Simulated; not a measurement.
Planning a run of the program on WO3 (P6/mmm). The input:

```yaml
crystal:
  lattice:
    - [7.298, 0.0, 0.0]
    - [-3.649, 6.3202533968, 0.0]
    - [0.0, 0.0, 3.899]
  atoms:
    - { symbol: W, position: [0.5, 0.0, 0.0] }
    - { symbol: W, position: [0.5, 0.5, 0.0] }
    - { symbol: W, position: [0.0, 0.5, 0.0] }
    - { symbol: O, position: [0.5, 0.0, 0.5] }
    - { symbol: O, position: [0.5, 0.5, 0.5] }
    - { symbol: O, position: [0.0, 0.5, 0.5] }
    - { symbol: O, position: [0.212, 0.424, 0.0] }
    - { symbol: O, position: [0.788, 0.212, 0.0] }
    - { symbol: O, position: [0.576, 0.788, 0.0] }
    - { symbol: O, position: [0.788, 0.576, 0.0] }
    - { symbol: O, position: [0.212, 0.788, 0.0] }
    - { symbol: O, position: [0.424, 0.212, 0.0] }
kpoints:
  mp_grid: { grid: [3, 3, 4] }
hamiltonian:
  xc: lda
scf:
  occupations: { method: fixed }
gw:
  n_empty_bands: 986
  ecut_chi: 180.0
  qp_bands: [v4, c4]
  qp_kpoints: band_edges
  screening: { model: godby_needs }
```

```sh
dft run input.yaml --threads 3 --pin off --max-ram 92160MiB --backend cuda --events-out ev --progress --plain --runs-dir out --devices 1 --max-vram 13GiB
```

**Question.** How long will it take on 1 × NVIDIA H100 80GB HBM3 (shared by 6 runs) with 3 threads of AMD EPYC 7R13 (Zen 3), shared host, and how much memory?

It took 57 s; on shared hardware allow 28 s to 1.9 min. Peak host memory was 5.1 GiB. The sizes that set the cost: 3493 plane waves a state, 9 irreducible k points, 1034 bands summed, 975 plane waves in the screening and 8 SCF cycles.

The screening grows as filled bands × empty bands × pairs of k points, times the square of the screening basis for the matrix.

[Paths, hosts, dates, memory and timing lines, banners, echoed tables and standing remarks are left out of the program output.]

[Logs are printed without paths, hosts, clocks, repeated set-up lines and the standing remarks that a program may print on its own settings, such as how far it seeks lower states.]

[Runs of the session that timed out or met a known fault of the program may be left out.]

[Cells called generated may have been cut or substituted from an entry of the Crystallography Open Database or the Materials Project.]

[Hosts, paths, dates, database ids (printed as entryN), source tags and the programs' standing remarks are cut or masked in the printed files.]
